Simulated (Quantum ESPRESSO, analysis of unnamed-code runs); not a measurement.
# Migration in BaLiF3 (Pm-3m): V_Li hop (4.0 Å), charge −1 (Quantum ESPRESSO), part 3 of 4

Aim: the barrier of one jump in BaLiF3 (Pm-3m) at charge −1: V_Li hop (4.0 Å). The model is a cell of 40 host atoms with 1 Li taken out; Li is the atom that moves.

Quantum ESPRESSO 7.5; Quantum ESPRESSO plane-wave DFT, PBEsol, GBRV 1.5 PBEsol potentials; nudged elastic band between two relaxed defect structures at fixed charge in a uniform background.

So far: Starting point; Relaxation of the start point, charge −1; Relaxation of the end point, charge −1.

## (4) Nudged elastic band, charge −1

3 movable images are laid between the ends on straight lines. Each image feels the true force across the path and a spring force along it. The highest image is set to climb to the top of the path.

This step: Quantum ESPRESSO plane-wave DFT, PBEsol, GBRV 1.5 PBEsol potentials; nudged elastic band between two relaxed defect structures at fixed charge in a uniform background.

Contents of neb.in:

```
BEGIN
BEGIN_PATH_INPUT
&PATH
  restart_mode = 'from_scratch'
  string_method = 'neb'
  nstep_path = 45
  ds = 1.5
  opt_scheme = 'broyden'
  num_of_images = 5
  k_max = 0.3
  k_min = 0.2
  CI_scheme = 'auto'
  path_thr = 0.05
/
END_PATH_INPUT
BEGIN_ENGINE_INPUT
&CONTROL
  prefix = 'pwscf'
  outdir = './tmp'
  pseudo_dir = './pseudo'
  disk_io = 'low'
/
&SYSTEM
  ibrav = 0
  nat = 39
  ntyp = 3
  ecutwfc = 40
  ecutrho = 324
  nbnd = 139
  occupations = 'fixed'
  tot_charge = -1
  nosym = .true.
/
&ELECTRONS
  conv_thr = 4d-08
  electron_maxstep = 100
  mixing_beta = 0.5
/
ATOMIC_SPECIES
Ba   137.3270 ba_pbesol_v1.uspp.F.UPF
Li     6.9400 li_pbesol_v1.4.uspp.F.UPF
F     18.9984 f_pbesol_v1.4.uspp.F.UPF
CELL_PARAMETERS angstrom
   7.9292098665    0.0000000000    0.0000000000
   0.0000000000    7.9292098665    0.0000000000
   0.0000000000    0.0000000000    7.9292098665
BEGIN_POSITIONS
FIRST_IMAGE
ATOMIC_POSITIONS crystal
Ba    -0.0053778173    0.0052320190    0.0042883446
Li     0.2498614332    0.2504911036    0.2494411278
F      0.0136694929    0.2508295848    0.2496811404
F      0.2496191425    0.2505525950   -0.0030683875
F      0.2497488405   -0.0015945345    0.2488569595
Ba    -0.0049713043    0.0055041435    0.4946334842
Li     0.2497047072    0.2503797150    0.7493439913
F      0.0019868218    0.2504397704    0.7498502503
F      0.2497201513    0.2500585625    0.5015826001
F      0.2499479481    0.0008031999    0.7492570686
Ba    -0.0049457170    0.4956467784    0.0049661037
Li     0.2500609671    0.7507755710    0.2498316065
F      0.0022531717    0.7506764695    0.2495853942
F      0.2506204983    0.7500793585    0.0000546439
F      0.2500562316    0.5029593071    0.2499199554
Ba    -0.0050588890    0.4956737722    0.4952868835
Li     0.2497830649    0.7503712192    0.7494523953
F     -0.0004833147    0.7500861680    0.7509510206
F      0.2496110169    0.7512099944    0.4993662069
F      0.2497213962    0.5000049129    0.7485282697
Ba     0.5041388872    0.0053336283    0.0041344987
F      0.4861129538    0.2508072079    0.2495221289
F      0.7498236796    0.2503067631   -0.0137723045
F      0.7500477021   -0.0130866330    0.2495678767
Ba     0.5050284990    0.0060093911    0.4944389773
Li     0.7496588251    0.2504716818    0.7499005727
F      0.4973756613    0.2506640838    0.7496720623
F      0.7501417046    0.2506881903    0.5138236380
F      0.7494934800   -0.0018734297    0.7499093759
Ba     0.5048734666    0.4953948755    0.0051661359
Li     0.7500563668    0.7506380655    0.2500625247
F      0.4976819387    0.7510284978    0.2505009258
F      0.7491911114    0.7502643427   -0.0022743562
F      0.7499876265    0.5144568895    0.2503914822
Ba     0.5045112420    0.4963492472    0.4953642535
Li     0.7496107777    0.7503655527    0.7501805206
F      0.5002620608    0.7500087207    0.7491423741
F      0.7506534605    0.7508407002    0.5023726407
F      0.7495776508    0.5027132491    0.7502410240
LAST_IMAGE
ATOMIC_POSITIONS crystal
Ba     0.0063704087    0.0053803694    0.0042322577
Li     0.7509682368    0.2506321645    0.2495580929
F     -0.0123987820    0.2508100331    0.2500026007
F      0.2507961289    0.2504859458   -0.0142831516
F      0.2511055474   -0.0132164347    0.2494473287
Ba     0.0064639045    0.0056675273    0.4944125530
[... 2 atom lines left out ...]
F      0.2516950805    0.2504306754    0.5133473587
[... 1 atom line left out ...]
Ba     0.0065340059    0.4956759922    0.0047732484
[... 3 atom lines left out ...]
F      0.2513856535    0.5143908816    0.2499314620
Ba     0.0063203676    0.4958464961    0.4949817212
[... 7 atom lines left out ...]
F      0.7513006173   -0.0015497519    0.2494000041
[... 3 atom lines left out ...]
F      0.7506092540    0.2503969897    0.5017828333
[... 10 atom lines left out ...]
F      0.7513358891    0.5000584426    0.7498210225
END_POSITIONS
K_POINTS gamma
END_ENGINE_INPUT
END
```

On the command line:

```sh
> OMP_NUM_THREADS=1 mpirun -n 8 neb.x -ni 2 -inp neb.in > neb.out
```

Output:

```text
[shortened: banners, details of potentials and solvers, and blank lines are left out]
[banner, memory and clock lines left out]
     path-images division:  nimage    =       2
     WARNING: atom    2 moved more than 1/2 alat from image  1 to image  2
     You can set minimum_image to true to avoid jumps in the path
     initial path length           =  7.5620 bohr
     initial inter-image distance  =  1.8905 bohr
     string_method                 =    neb
     restart_mode                  =    from_scratch
     opt_scheme                    =    broyden
     num_of_images                 =    5
     nstep_path                    =    45
     CI_scheme                     =    auto
     first_last_opt                =    F
     use_freezing                  =    F
     ds                            =    1.5000 a.u.
     k_max                         =    0.3000 a.u.
     k_min                         =    0.2000 a.u.
     path_thr                      =    0.0500 eV / A
     ------------------------------ iteration   1 ------------------------------
     activation energy (->) = ********** eV
     activation energy (<-) = ********** eV
     image        energy (eV)        error (eV/A)        frozen
         1     -24924.5586024            0.018160            T
         2     -24906.9022557           97.264301            F
         3     155617.4240275          **********            F
         4     -24906.6984592           98.305964            F
         5     -24924.5589870            0.018228            T
     climbing image =  3
     path length          =  7.562 bohr
     inter-image distance =  1.890 bohr
     ------------------------------ iteration   2 ------------------------------
     activation energy (->) = 325.286692 eV
     activation energy (<-) = 325.287077 eV
     image        energy (eV)        error (eV/A)        frozen
         1     -24924.5586024            0.018160            T
         2     -24906.9022296          106.548930            F
[...]
4     -24906.6984789           81.203077            F
         5     -24924.5589870            0.018228            T
     climbing image =  3
     path length          =  7.717 bohr
[...]
------------------------------ iteration   3 ------------------------------
     activation energy (->) =  38.004698 eV
     activation energy (<-) =  38.005083 eV
     image        energy (eV)        error (eV/A)        frozen
         1     -24924.5586024            0.018160            T
         2     -24908.1577169           98.194140            F
         3     -24886.5539040          162.193155            F
         4     -24907.4885172           76.698844            F
         5     -24924.5589870            0.018228            T
     climbing image =  3
     path length          =  8.168 bohr
[...]
------------------------------ iteration   4 ------------------------------
     activation energy (->) =  11.684166 eV
     activation energy (<-) =  11.684551 eV
     image        energy (eV)        error (eV/A)        frozen
         1     -24924.5586024            0.018160            T
         2     -24914.6995754           56.720741            F
         3     -24916.8456928           15.922727            F
         4     -24912.8744360           47.854259            F
         5     -24924.5589870            0.018228            T
     climbing image =  4
     path length          =  8.762 bohr
[...]
------------------------------ iteration   5 ------------------------------
     activation energy (->) =   7.255252 eV
     activation energy (<-) =   7.255637 eV
     image        energy (eV)        error (eV/A)        frozen
         1     -24924.5586024            0.018160            T
         2     -24920.5334157           16.015996            F
         3     -24918.4937614            3.421704            F
         4     -24917.3033503           31.374802            F
         5     -24924.5589870            0.018228            T
     climbing image =  4
     path length          =  9.107 bohr
[...]
------------------------------ iteration   6 ------------------------------
     activation energy (->) =   6.034899 eV
     activation energy (<-) =   6.035284 eV
     image        energy (eV)        error (eV/A)        frozen
         1     -24924.5586024            0.018160            T
         2     -24921.9936126            7.682815            F
         3     -24918.5237031            3.691535            F
         4     -24920.9753232            7.172538            F
         5     -24924.5589870            0.018228            T
     climbing image =  3
     path length          =  9.344 bohr
[...]
------------------------------ iteration   7 ------------------------------
     activation energy (->) =   5.302433 eV
     activation energy (<-) =   5.302818 eV
     image        energy (eV)        error (eV/A)        frozen
         1     -24924.5586024            0.018160            T
         2     -24921.8964984            4.981932            F
         3     -24919.2561691            2.629029            F
         4     -24921.9990483            1.465345            F
         5     -24924.5589870            0.018228            T
     climbing image =  3
     path length          =  9.057 bohr
[...]
------------------------------ iteration   8 ------------------------------
     activation energy (->) =   4.819576 eV
     activation energy (<-) =   4.819960 eV
     image        energy (eV)        error (eV/A)        frozen
         1     -24924.5586024            0.018160            T
         2     -24921.9324535            1.285726            F
         3     -24919.7390266            2.350874            F
         4     -24921.9378836            2.323958            F
         5     -24924.5589870            0.018228            T
     climbing image =  3
     path length          =  9.329 bohr
[...]
------------------------------ iteration   9 ------------------------------
     activation energy (->) =   4.618721 eV
     activation energy (<-) =   4.619106 eV
     image        energy (eV)        error (eV/A)        frozen
         1     -24924.5586024            0.018160            T
         2     -24922.0339812            2.465456            F
         3     -24919.9398813            1.547527            F
         4     -24922.2656796            1.919276            F
         5     -24924.5589870            0.018228            T
     climbing image =  3
     path length          =  9.243 bohr
[...]
activation energy (<-) =   3.405700 eV
     image        energy (eV)        error (eV/A)        frozen
         1     -24924.5586024            0.018160            T
         2     -24922.5556467            0.340490            F
         3     -24921.1532866            0.385909            F
         4     -24922.5176862            0.415054            F
         5     -24924.5589870            0.018228            T
     climbing image =  3
     path length          =  9.841 bohr
[...]
------------------------------ iteration  17 ------------------------------
     activation energy (->) =   3.325116 eV
     activation energy (<-) =   3.325500 eV
     image        energy (eV)        error (eV/A)        frozen
         1     -24924.5586024            0.018160            T
         2     -24922.5461115            0.480878            F
         3     -24921.2334869            0.347573            F
         4     -24922.5634431            0.425276            F
         5     -24924.5589870            0.018228            T
     climbing image =  3
     path length          = 10.075 bohr
[...]
------------------------------ iteration  18 ------------------------------
     activation energy (->) =   3.293171 eV
     activation energy (<-) =   3.293556 eV
     image        energy (eV)        error (eV/A)        frozen
         1     -24924.5586024            0.018160            T
         2     -24922.5957695            0.462015            F
         3     -24921.2654309            0.326003            F
         4     -24922.5718654            0.317272            F
         5     -24924.5589870            0.018228            T
     climbing image =  3
     path length          = 10.245 bohr
[...]
------------------------------ iteration  19 ------------------------------
     activation energy (->) =   3.275492 eV
     activation energy (<-) =   3.275876 eV
     image        energy (eV)        error (eV/A)        frozen
         1     -24924.5586024            0.018160            T
         2     -24922.6486635            0.296494            F
         3     -24921.2831109            0.237571            F
         4     -24922.5914806            0.270656            F
         5     -24924.5589870            0.018228            T
     climbing image =  3
     path length          = 10.296 bohr
[...]
------------------------------ iteration  20 ------------------------------
     activation energy (->) =   3.247425 eV
     activation energy (<-) =   3.247810 eV
     image        energy (eV)        error (eV/A)        frozen
         1     -24924.5586024            0.018160            T
         2     -24922.7288238            0.262611            F
         3     -24921.3111771            0.206939            F
         4     -24922.6463995            0.265544            F
         5     -24924.5589870            0.018228            T
     climbing image =  3
     path length          = 10.367 bohr
[...]
------------------------------ iteration  21 ------------------------------
     activation energy (->) =   3.220143 eV
     activation energy (<-) =   3.220528 eV
     image        energy (eV)        error (eV/A)        frozen
         1     -24924.5586024            0.018160            T
         2     -24922.8134534            0.207608            F
         3     -24921.3384595            0.116524            F
         4     -24922.7329813            0.188167            F
         5     -24924.5589870            0.018228            T
     climbing image =  3
     path length          = 10.492 bohr
[...]
------------------------------ iteration  22 ------------------------------
     activation energy (->) =   3.209577 eV
     activation energy (<-) =   3.209962 eV
     image        energy (eV)        error (eV/A)        frozen
         1     -24924.5586024            0.018160            T
         2     -24922.8490290            0.134691            F
         3     -24921.3490252            0.102856            F
         4     -24922.7895813            0.131488            F
         5     -24924.5589870            0.018228            T
     climbing image =  3
     path length          = 10.585 bohr
[...]
------------------------------ iteration  23 ------------------------------
     activation energy (->) =   3.204080 eV
     activation energy (<-) =   3.204465 eV
     image        energy (eV)        error (eV/A)        frozen
         1     -24924.5586024            0.018160            T
         2     -24922.8651742            0.087552            F
         3     -24921.3545222            0.083997            F
         4     -24922.8207611            0.102234            F
         5     -24924.5589870            0.018228            T
     climbing image =  3
     path length          = 10.640 bohr
[...]
------------------------------ iteration  24 ------------------------------
     activation energy (->) =   3.200660 eV
     activation energy (<-) =   3.201044 eV
     image        energy (eV)        error (eV/A)        frozen
         1     -24924.5586024            0.018160            T
         2     -24922.8738909            0.077300            F
         3     -24921.3579427            0.079304            F
         4     -24922.8326906            0.091459            F
         5     -24924.5589870            0.018228            T
     climbing image =  3
     path length          = 10.660 bohr
[...]
------------------------------ iteration  25 ------------------------------
     activation energy (->) =   3.196829 eV
     activation energy (<-) =   3.197214 eV
     image        energy (eV)        error (eV/A)        frozen
         1     -24924.5586024            0.018160            T
         2     -24922.8855676            0.070922            F
         3     -24921.3617730            0.065819            F
         4     -24922.8420075            0.076121            F
         5     -24924.5589870            0.018228            T
     climbing image =  3
     path length          = 10.679 bohr
[...]
------------------------------ iteration  26 ------------------------------
     activation energy (->) =   3.192724 eV
     activation energy (<-) =   3.193109 eV
     image        energy (eV)        error (eV/A)        frozen
         1     -24924.5586024            0.018160            T
         2     -24922.9028292            0.060335            F
         3     -24921.3658780            0.058933            F
         4     -24922.8532503            0.066715            F
         5     -24924.5589870            0.018228            T
     climbing image =  3
     path length          = 10.709 bohr
[...]
------------------------------ iteration  27 ------------------------------
     activation energy (->) =   3.190535 eV
     activation energy (<-) =   3.190919 eV
     image        energy (eV)        error (eV/A)        frozen
         1     -24924.5586024            0.018160            T
         2     -24922.9150789            0.049321            F
         3     -24921.3680677            0.054875            F
         4     -24922.8628839            0.056323            F
         5     -24924.5589870            0.018228            T
     climbing image =  3
     path length          = 10.733 bohr
[...]
------------------------------ iteration  28 ------------------------------
     activation energy (->) =   3.189132 eV
     activation energy (<-) =   3.189516 eV
     image        energy (eV)        error (eV/A)        frozen
         1     -24924.5586024            0.018160            T
         2     -24922.9234696            0.040553            F
         3     -24921.3694706            0.044824            F
         4     -24922.8723672            0.040199            F
         5     -24924.5589870            0.018228            T
     climbing image =  3
     path length          = 10.751 bohr
     inter-image distance =  2.688 bohr
     neb: convergence achieved in  28 iterations
```

The path, image by image:

```csv
image,path (Å),energy (eV),"Li2: x, y, z (Å)"
0,0.000,0.0000,"1.981, 1.986, 1.978"
1,1.572,1.6351,"2.861, 1.900, 2.393"
2,2.859,3.1891,"3.976, 1.918, 2.839"
3,4.132,1.6862,"5.082, 1.888, 2.409"
4,5.689,-0.0004,"5.955, 1.987, 1.979"
```

This step gave:

```yaml
barrier_forward: 3.189 eV
barrier_backward: 3.190 eV
end_less_start: -3.85e-4 eV
hop_length: 3.973 Å
```

The band met its tolerance of 0.05 eV/Å after 28 iterations, with image 2 on top (the start counts as 0). Li2, which moves farthest between the ends, has 6 F at 1.87 to 2.00 Å nearest at the start and 3 F at 1.60 to 1.82 Å at the top. In at least one step between neighbouring images a covalent bond changes partner or an atom goes far. The images sample such a step coarsely, so the top may lie higher.

(Continued in part 4 of 4.)

[Logs are printed without paths, hosts, clocks, repeated set-up lines and the standing remarks that a program may print on its own settings, such as how far it seeks lower states.]

[Hosts, paths, dates, database ids (printed as entryN), source tags and the programs' standing remarks are cut or masked in the printed files.]
